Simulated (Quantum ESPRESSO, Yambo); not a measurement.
# Quasiparticle gap of Bi2SO2 (Pnnm) in Yambo, part 2 of 3

How does a plane-wave GW calculation on Bi2SO2 (Pnnm) run from the first input to the gap?

Quantum ESPRESSO 7.5 and Yambo 5.3.0; PBEsol and many-body steps on it, plane waves. Known limits of the many-body steps: not at the basis limit; no spin-orbit coupling; coarse k mesh.

So far. Step 2 (Ground state): The gap is indirect, with the least direct gap 0.35 eV higher.

## Step 3: Bands along the symmetry lines

Level of this step: DFT, PBEsol, plane waves, norm-conserving pseudopotentials (Quantum ESPRESSO).

Levels along a band path, at the cheap level, show where the edges lie and whether the meshes to come will hold them.

Input file pw.in:

```
&control
  calculation = 'bands'
  prefix = 'x'
  outdir = 'o'
  pseudo_dir = 'pseudo'
/
&system
  ibrav = 0
  nat = 10
  ntyp = 3
  ecutwfc = 76.0
  nbnd = 70
  force_symmorphic = .true.
/
&electrons
  conv_thr = 1e-9
  electron_maxstep = 80
  diago_full_acc = .true.
  diago_thr_init = 5e-6
/
ATOMIC_SPECIES
  Bi 208.98 Bi.upf
  S 32.06 S.upf
  O 15.999 O.upf
CELL_PARAMETERS angstrom
  3.8772959500 0.0000000000 0.0000000000
  0.0000000000 11.9636884400 0.0000000000
  0.0000000000 0.0000000000 3.8426028900
ATOMIC_POSITIONS crystal
  Bi 0.4193374000 0.8561208300 0.5000000000
  Bi 0.5806626000 0.1438791700 0.5000000000
  Bi 0.9193374000 0.6438791700 0.0000000000
  Bi 0.0806626000 0.3561208300 0.0000000000
  S 0.0000000000 0.0000000000 0.0000000000
  S 0.5000000000 0.5000000000 0.5000000000
  O 0.4409972500 0.7491085300 0.0000000000
  O 0.5590027500 0.2508914700 0.0000000000
  O 0.9409972500 0.7508914700 0.5000000000
  O 0.0590027500 0.2491085300 0.5000000000
K_POINTS crystal
  100
  0.00000000 0.00000000 0.00000000 1
  0.06250000 0.00000000 0.00000000 1
  0.12500000 0.00000000 0.00000000 1
  0.18750000 0.00000000 0.00000000 1
  0.25000000 0.00000000 0.00000000 1
  0.31250000 0.00000000 0.00000000 1
  0.37500000 0.00000000 0.00000000 1
  0.43750000 0.00000000 0.00000000 1
  0.50000000 0.00000000 0.00000000 1
  0.50000000 0.06250000 0.00000000 1
  0.50000000 0.12500000 0.00000000 1
  0.50000000 0.18750000 0.00000000 1
  0.50000000 0.25000000 0.00000000 1
  0.50000000 0.31250000 0.00000000 1
  0.50000000 0.37500000 0.00000000 1
  0.50000000 0.43750000 0.00000000 1
  0.50000000 0.50000000 0.00000000 1
  0.43750000 0.50000000 0.00000000 1
  0.37500000 0.50000000 0.00000000 1
  0.31250000 0.50000000 0.00000000 1
  0.25000000 0.50000000 0.00000000 1
  0.18750000 0.50000000 0.00000000 1
  0.12500000 0.50000000 0.00000000 1
  0.06250000 0.50000000 0.00000000 1
  0.00000000 0.50000000 0.00000000 1
  0.00000000 0.43750000 0.00000000 1
  0.00000000 0.37500000 0.00000000 1
  0.00000000 0.31250000 0.00000000 1
  0.00000000 0.25000000 0.00000000 1
  0.00000000 0.18750000 0.00000000 1
  0.00000000 0.12500000 0.00000000 1
  0.00000000 0.06250000 0.00000000 1
  0.00000000 0.00000000 0.00000000 1
  0.00000000 0.00000000 0.06250000 1
  0.00000000 0.00000000 0.12500000 1
  0.00000000 0.00000000 0.18750000 1
  0.00000000 0.00000000 0.25000000 1
  0.00000000 0.00000000 0.31250000 1
  0.00000000 0.00000000 0.37500000 1
  0.00000000 0.00000000 0.43750000 1
  0.00000000 0.00000000 0.50000000 1
  0.06250000 0.00000000 0.50000000 1
  0.12500000 0.00000000 0.50000000 1
  0.18750000 0.00000000 0.50000000 1
  0.25000000 0.00000000 0.50000000 1
  0.31250000 0.00000000 0.50000000 1
  0.37500000 0.00000000 0.50000000 1
  0.43750000 0.00000000 0.50000000 1
  0.50000000 0.00000000 0.50000000 1
  0.50000000 0.06250000 0.50000000 1
  0.50000000 0.12500000 0.50000000 1
  0.50000000 0.18750000 0.50000000 1
  0.50000000 0.25000000 0.50000000 1
  0.50000000 0.31250000 0.50000000 1
  0.50000000 0.37500000 0.50000000 1
  0.50000000 0.43750000 0.50000000 1
  0.50000000 0.50000000 0.50000000 1
  0.43750000 0.50000000 0.50000000 1
  0.37500000 0.50000000 0.50000000 1
  0.31250000 0.50000000 0.50000000 1
  0.25000000 0.50000000 0.50000000 1
  0.18750000 0.50000000 0.50000000 1
  0.12500000 0.50000000 0.50000000 1
  0.06250000 0.50000000 0.50000000 1
  0.00000000 0.50000000 0.50000000 1
  0.00000000 0.43750000 0.50000000 1
  0.00000000 0.37500000 0.50000000 1
  0.00000000 0.31250000 0.50000000 1
  0.00000000 0.25000000 0.50000000 1
  0.00000000 0.18750000 0.50000000 1
  0.00000000 0.12500000 0.50000000 1
  0.00000000 0.06250000 0.50000000 1
  0.00000000 0.00000000 0.50000000 1
  0.50000000 0.00000000 0.00000000 1
  0.50000000 0.00000000 0.06250000 1
  0.50000000 0.00000000 0.12500000 1
  0.50000000 0.00000000 0.18750000 1
  0.50000000 0.00000000 0.25000000 1
  0.50000000 0.00000000 0.31250000 1
  0.50000000 0.00000000 0.37500000 1
  0.50000000 0.00000000 0.43750000 1
  0.50000000 0.00000000 0.50000000 1
  0.00000000 0.50000000 0.00000000 1
  0.00000000 0.50000000 0.06250000 1
  0.00000000 0.50000000 0.12500000 1
  0.00000000 0.50000000 0.18750000 1
  0.00000000 0.50000000 0.25000000 1
  0.00000000 0.50000000 0.31250000 1
  0.00000000 0.50000000 0.37500000 1
  0.00000000 0.50000000 0.43750000 1
  0.00000000 0.50000000 0.50000000 1
  0.50000000 0.50000000 0.00000000 1
  0.50000000 0.50000000 0.06250000 1
  0.50000000 0.50000000 0.12500000 1
  0.50000000 0.50000000 0.18750000 1
  0.50000000 0.50000000 0.25000000 1
  0.50000000 0.50000000 0.31250000 1
  0.50000000 0.50000000 0.37500000 1
  0.50000000 0.50000000 0.43750000 1
  0.50000000 0.50000000 0.50000000 1
```

The run is started by

```console
$ OMP_NUM_THREADS=1 mpirun -n 4 pw.x -nk 4 -in pw.in > pw.out
```

Log:

```text
[banner, memory and clock lines left out]
Program PWSCF v.7.5 starts

     Atomic positions and unit cell read from directory:
     o/x.save/

     Message from routine setup:
     using ibrav=0 with symmetry is DISCOURAGED, use correct ibrav instead

     G-vector sticks info

     bravais-lattice index     =            0
     lattice parameter (alat)  =       7.3270  a.u.
     unit-cell volume          =    1202.8630 (a.u.)^3
     number of atoms/cell      =           10
     number of atomic types    =            3
     number of electrons       =       128.00
     number of Kohn-Sham states=           70
     kinetic-energy cutoff     =      76.0000  Ry
     charge density cutoff     =     304.0000  Ry
     Exchange-correlation= PBESOL
                           (   1   4  10   8   0   0   0)

     celldm(1)=   7.327027  celldm(2)=   0.000000  celldm(3)=   0.000000
     celldm(4)=   0.000000  celldm(5)=   0.000000  celldm(6)=   0.000000

     crystal axes: (cart. coord. in units of alat)
               a(1) = (   1.000000   0.000000   0.000000 )
               a(2) = (   0.000000   3.085575   0.000000 )
               a(3) = (   0.000000   0.000000   0.991052 )

     reciprocal axes: (cart. coord. in units 2 pi/alat)
               b(1) = (  1.000000  0.000000  0.000000 )
               b(2) = (  0.000000  0.324089  0.000000 )
               b(3) = (  0.000000  0.000000  1.009029 )
     Pseudo is Norm-conserving + core correction, Zval = 23.0
     Generated using ONCVPSP code by D. R. Hamann
     Using radial grid of 1472 points,  6 beta functions with:
     Pseudo is Norm-conserving + core correction, Zval =  6.0
     Generated using ONCVPSP code by D. R. Hamann
     Using radial grid of 1146 points,  6 beta functions with:
     Pseudo is Norm-conserving + core correction, Zval =  6.0
     Generated using ONCVPSP code by D. R. Hamann
     Using radial grid of  936 points,  5 beta functions with:
     Bi               23.00   208.98000     Bi( 1.00)
     S                 6.00    32.06000     S ( 1.00)
     O                 6.00    15.99900     O ( 1.00)

      4 Sym. Ops., with inversion, found

   Cartesian axes

     site n.     atom                  positions (alat units)
         1        Bi     tau(   1) = (   0.4193374   2.6416252   0.4955261  )
         2        Bi     tau(   2) = (   0.5806626   0.4439500   0.4955261  )
         3        Bi     tau(   3) = (   0.9193374   1.9867376   0.0000000  )
         4        Bi     tau(   4) = (   0.0806626   1.0988376   0.0000000  )
         5        S      tau(   5) = (   0.0000000   0.0000000   0.0000000  )
         6        S      tau(   6) = (   0.5000000   1.5427876   0.4955261  )
         7        O      tau(   7) = (   0.4409973   2.3114307   0.0000000  )
         8        O      tau(   8) = (   0.5590027   0.7741445   0.0000000  )
         9        O      tau(   9) = (   0.9409973   2.3169321   0.4955261  )
        10        O      tau(  10) = (   0.0590027   0.7686431   0.4955261  )

     number of k points=   100

     Number of k-points >= 100: set verbosity='high' to print them.

     Dense  grid:   107705 G-vectors     FFT dimensions: (  45, 125,  45)

     The potential is recalculated from file :
     o/x.save/charge-density

     Starting wfcs are   76 randomized atomic wfcs

     Band Structure Calculation

     End of band structure calculation

     Number of k-points >= 100: set verbosity='high' to print the bands.

     XML data file, pseudopotentials, collected wavefunctions
```

Run time: 2.3 min. Hardware: 4 MPI ranks of Arm Neoverse V1, shared host; peak memory 0.75 GiB.

Numbers from this step:

* gap: 0.7956 eV
* k of the valence top: 0.5, 0.5, 0
* k of the conduction bottom: 0, 0, 0
* least direct gap: 1.142 eV

The gap is 0.796 eV, as in the run before at this level.

The electronic bands at the labelled points (eV, zero at the top of the highest filled band):

| point | band 61 | band 62 | band 63 | band 64 | band 65 | band 66 | band 67 | band 68 |
| --- | --- | --- | --- | --- | --- | --- | --- | --- |
| Γ | -0.92 | -0.60 | -0.42 | -0.35 | 0.80 | 1.47 | 3.30 | 3.39 |
| halfway | -0.65 | -0.53 | -0.40 | -0.32 | 2.71 | 2.82 | 3.52 | 3.71 |
| X | -0.21 | -0.21 | 0.00 | 0.00 | 2.81 | 2.81 | 3.93 | 3.93 |
| halfway | -0.21 | -0.21 | 0.00 | 0.00 | 2.82 | 2.82 | 3.92 | 3.92 |
| S | -0.21 | -0.21 | 0.00 | 0.00 | 2.84 | 2.84 | 3.92 | 3.92 |
| halfway | -0.54 | -0.54 | -0.37 | -0.37 | 2.81 | 2.81 | 3.40 | 3.40 |
| Y | -0.79 | -0.79 | -0.59 | -0.59 | 1.28 | 1.28 | 3.71 | 3.71 |
| halfway | -0.88 | -0.66 | -0.50 | -0.44 | 0.96 | 1.46 | 3.43 | 3.55 |
| Γ | -0.92 | -0.60 | -0.42 | -0.35 | 0.80 | 1.47 | 3.30 | 3.39 |
| halfway | -0.60 | -0.48 | -0.44 | -0.28 | 2.59 | 2.85 | 3.51 | 3.56 |
| Z | -0.08 | -0.08 | -0.07 | -0.07 | 2.83 | 2.83 | 3.91 | 3.91 |
| halfway | -1.11 | -1.11 | -0.94 | -0.94 | 2.98 | 2.98 | 3.08 | 3.08 |
| U | -1.51 | -1.51 | -0.76 | -0.76 | 1.31 | 1.31 | 3.68 | 3.68 |
| halfway | -1.52 | -1.52 | -0.82 | -0.82 | 1.61 | 1.61 | 3.20 | 3.20 |
| R | -1.52 | -1.52 | -0.89 | -0.89 | 2.29 | 2.29 | 2.37 | 2.37 |
| halfway | -1.31 | -1.31 | -0.68 | -0.68 | 2.68 | 2.68 | 3.25 | 3.25 |
| T | -0.14 | -0.14 | -0.02 | -0.02 | 2.86 | 2.86 | 3.91 | 3.91 |
| halfway | -0.12 | -0.12 | -0.04 | -0.04 | 2.84 | 2.84 | 3.91 | 3.91 |
| Z | -0.08 | -0.08 | -0.07 | -0.07 | 2.83 | 2.83 | 3.91 | 3.91 |
| jump to X | -0.21 | -0.21 | 0.00 | 0.00 | 2.81 | 2.81 | 3.93 | 3.93 |
| halfway | -1.20 | -1.20 | -1.04 | -1.04 | 3.07 | 3.07 | 3.10 | 3.10 |
| U | -1.51 | -1.51 | -0.76 | -0.76 | 1.31 | 1.31 | 3.68 | 3.68 |
| jump to Y | -0.79 | -0.79 | -0.59 | -0.59 | 1.28 | 1.28 | 3.71 | 3.71 |
| halfway | -0.54 | -0.54 | -0.33 | -0.33 | 2.76 | 2.76 | 3.35 | 3.35 |
| T | -0.14 | -0.14 | -0.02 | -0.02 | 2.86 | 2.86 | 3.91 | 3.91 |
| jump to S | -0.21 | -0.21 | 0.00 | 0.00 | 2.84 | 2.84 | 3.92 | 3.92 |

## Step 4: Empty states on the mesh, 4×1×4 mesh, 252 bands

The sums over transitions need many empty states on a uniform mesh; this step solves for them.

Input file pw.in:

```
&control
  calculation = 'nscf'
  prefix = 'x'
  outdir = 'o'
  pseudo_dir = 'pseudo'
/
&system
  ibrav = 0
  nat = 10
  ntyp = 3
  ecutwfc = 76.0
  nbnd = 252
  force_symmorphic = .true.
/
&electrons
  conv_thr = 1e-9
  electron_maxstep = 80
  diago_full_acc = .true.
  diago_thr_init = 5e-6
/
ATOMIC_SPECIES
  Bi 208.98 Bi.upf
  S 32.06 S.upf
  O 15.999 O.upf
CELL_PARAMETERS angstrom
  3.8772959500 0.0000000000 0.0000000000
  0.0000000000 11.9636884400 0.0000000000
  0.0000000000 0.0000000000 3.8426028900
ATOMIC_POSITIONS crystal
  Bi 0.4193374000 0.8561208300 0.5000000000
  Bi 0.5806626000 0.1438791700 0.5000000000
  Bi 0.9193374000 0.6438791700 0.0000000000
  Bi 0.0806626000 0.3561208300 0.0000000000
  S 0.0000000000 0.0000000000 0.0000000000
  S 0.5000000000 0.5000000000 0.5000000000
  O 0.4409972500 0.7491085300 0.0000000000
  O 0.5590027500 0.2508914700 0.0000000000
  O 0.9409972500 0.7508914700 0.5000000000
  O 0.0590027500 0.2491085300 0.5000000000
K_POINTS automatic
  4 1 4 0 0 0
```

Log:

```text
[banner, memory and clock lines left out]
Program PWSCF v.7.5 starts

     Atomic positions and unit cell read from directory:
     o/x.save/

     Message from routine setup:
     using ibrav=0 with symmetry is DISCOURAGED, use correct ibrav instead

     G-vector sticks info

     bravais-lattice index     =            0
     lattice parameter (alat)  =       7.3270  a.u.
     unit-cell volume          =    1202.8630 (a.u.)^3
     number of atoms/cell      =           10
     number of atomic types    =            3
     number of electrons       =       128.00
     number of Kohn-Sham states=          252
     kinetic-energy cutoff     =      76.0000  Ry
     charge density cutoff     =     304.0000  Ry
     Exchange-correlation= PBESOL
                           (   1   4  10   8   0   0   0)

     celldm(1)=   7.327027  celldm(2)=   0.000000  celldm(3)=   0.000000
     celldm(4)=   0.000000  celldm(5)=   0.000000  celldm(6)=   0.000000

     crystal axes: (cart. coord. in units of alat)
               a(1) = (   1.000000   0.000000   0.000000 )
               a(2) = (   0.000000   3.085575   0.000000 )
               a(3) = (   0.000000   0.000000   0.991052 )

     reciprocal axes: (cart. coord. in units 2 pi/alat)
               b(1) = (  1.000000  0.000000  0.000000 )
               b(2) = (  0.000000  0.324089  0.000000 )
               b(3) = (  0.000000  0.000000  1.009029 )
     Pseudo is Norm-conserving + core correction, Zval = 23.0
     Generated using ONCVPSP code by D. R. Hamann
     Using radial grid of 1472 points,  6 beta functions with:
     Pseudo is Norm-conserving + core correction, Zval =  6.0
     Generated using ONCVPSP code by D. R. Hamann
     Using radial grid of 1146 points,  6 beta functions with:
     Pseudo is Norm-conserving + core correction, Zval =  6.0
     Generated using ONCVPSP code by D. R. Hamann
     Using radial grid of  936 points,  5 beta functions with:
     Bi               23.00   208.98000     Bi( 1.00)
     S                 6.00    32.06000     S ( 1.00)
     O                 6.00    15.99900     O ( 1.00)

      4 Sym. Ops., with inversion, found

   Cartesian axes

     site n.     atom                  positions (alat units)
         1        Bi     tau(   1) = (   0.4193374   2.6416252   0.4955261  )
         2        Bi     tau(   2) = (   0.5806626   0.4439500   0.4955261  )
         3        Bi     tau(   3) = (   0.9193374   1.9867376   0.0000000  )
         4        Bi     tau(   4) = (   0.0806626   1.0988376   0.0000000  )
         5        S      tau(   5) = (   0.0000000   0.0000000   0.0000000  )
         6        S      tau(   6) = (   0.5000000   1.5427876   0.4955261  )
         7        O      tau(   7) = (   0.4409973   2.3114307   0.0000000  )
         8        O      tau(   8) = (   0.5590027   0.7741445   0.0000000  )
         9        O      tau(   9) = (   0.9409973   2.3169321   0.4955261  )
        10        O      tau(  10) = (   0.0590027   0.7686431   0.4955261  )

     number of k points=     9
                       cart. coord. in units 2pi/alat
        k(    1) = (   0.0000000   0.0000000   0.0000000), wk =   0.1250000
        k(    2) = (   0.0000000   0.0000000   0.2522571), wk =   0.2500000
        k(    3) = (   0.0000000   0.0000000  -0.5045143), wk =   0.1250000
[...]
k(    8) = (  -0.5000000   0.0000000   0.2522571), wk =   0.2500000
        k(    9) = (  -0.5000000   0.0000000  -0.5045143), wk =   0.1250000

     Dense  grid:   107705 G-vectors     FFT dimensions: (  45, 125,  45)

     The potential is recalculated from file :
     o/x.save/charge-density

     Starting wfcs are   76 randomized atomic wfcs +  176 random wfcs

     Band Structure Calculation

     End of band structure calculation

          k = 0.0000 0.0000 0.0000 ( 13467 PWs)   bands (ev):

  -141.6448-141.6448-141.6447-141.6447 -79.6820 -79.6819 -79.6818 -79.6817
   -79.6742 -79.6741 -79.6740 -79.6740 -79.6710 -79.6710 -79.6709 -79.6708
   -11.2398 -11.2397 -11.0435 -11.0236 -11.0230 -11.0217 -11.0198 -11.0073
   -11.0055 -11.0029 -10.9760 -10.9619 -10.9498 -10.9487 -10.9463 -10.9406
[...]
[... 20 further rows ...]
[...]
61.1124  61.1233  61.5351  61.6749

          k = 0.0000 0.0000 0.2523 ( 13446 PWs)   bands (ev):

  -141.6448-141.6447-141.6447-141.6447 -79.6820 -79.6819 -79.6818 -79.6817
[...]
[... 20 further rows ...]
[...]
62.0041  62.1598  62.2841  62.4900

          k = 0.0000 0.0000-0.5045 ( 13468 PWs)   bands (ev):

  -141.6448-141.6448-141.6447-141.6447 -79.6819 -79.6819 -79.6817 -79.6817
[...]
16.9728  16.9728  17.0432  17.0432  18.7100  18.7100  20.7248  20.7248
     [... 20 further rows ...]
    61.0826  61.0826  61.1016  61.1016  61.8411  61.8411  62.1978  62.1978
    62.8220  62.8220  62.9515  62.9515

          k = 0.2500 0.0000 0.0000 ( 13426 PWs)   bands (ev):

     [... further k-points ...]

     highest occupied, lowest unoccupied level (ev):    11.4496   12.2481

     XML data file, pseudopotentials, collected wavefunctions
```

Elapsed: 2.3 min, on 4 MPI ranks; peak memory 1.5 GiB.

This step gave:

```yaml
gap: 0.7985 eV
k_of_the_valence_top: -0.5, 0, 0
k_of_the_conduction_bottom: 0, 0, 0
least_direct_gap: 1.142 eV
k_points_computed: 9
lowest_point_of_the_top_converged_band_above_the_valence_top: 50.2253 eV
```

On this mesh the gap is 0.798 eV.

(Part 2 of 3 ends here.)

[Paths, hosts, dates, memory and timing lines, banners, echoed tables and standing remarks are left out of the program output.]

[Logs are printed without paths, hosts, clocks, repeated set-up lines and the standing remarks that a program may print on its own settings, such as how far it seeks lower states.]

[Runs of the session that timed out or met a known fault of the program may be left out.]

[Hosts, paths, dates, database ids (printed as entryN), source tags and the programs' standing remarks are cut or masked in the printed files.]
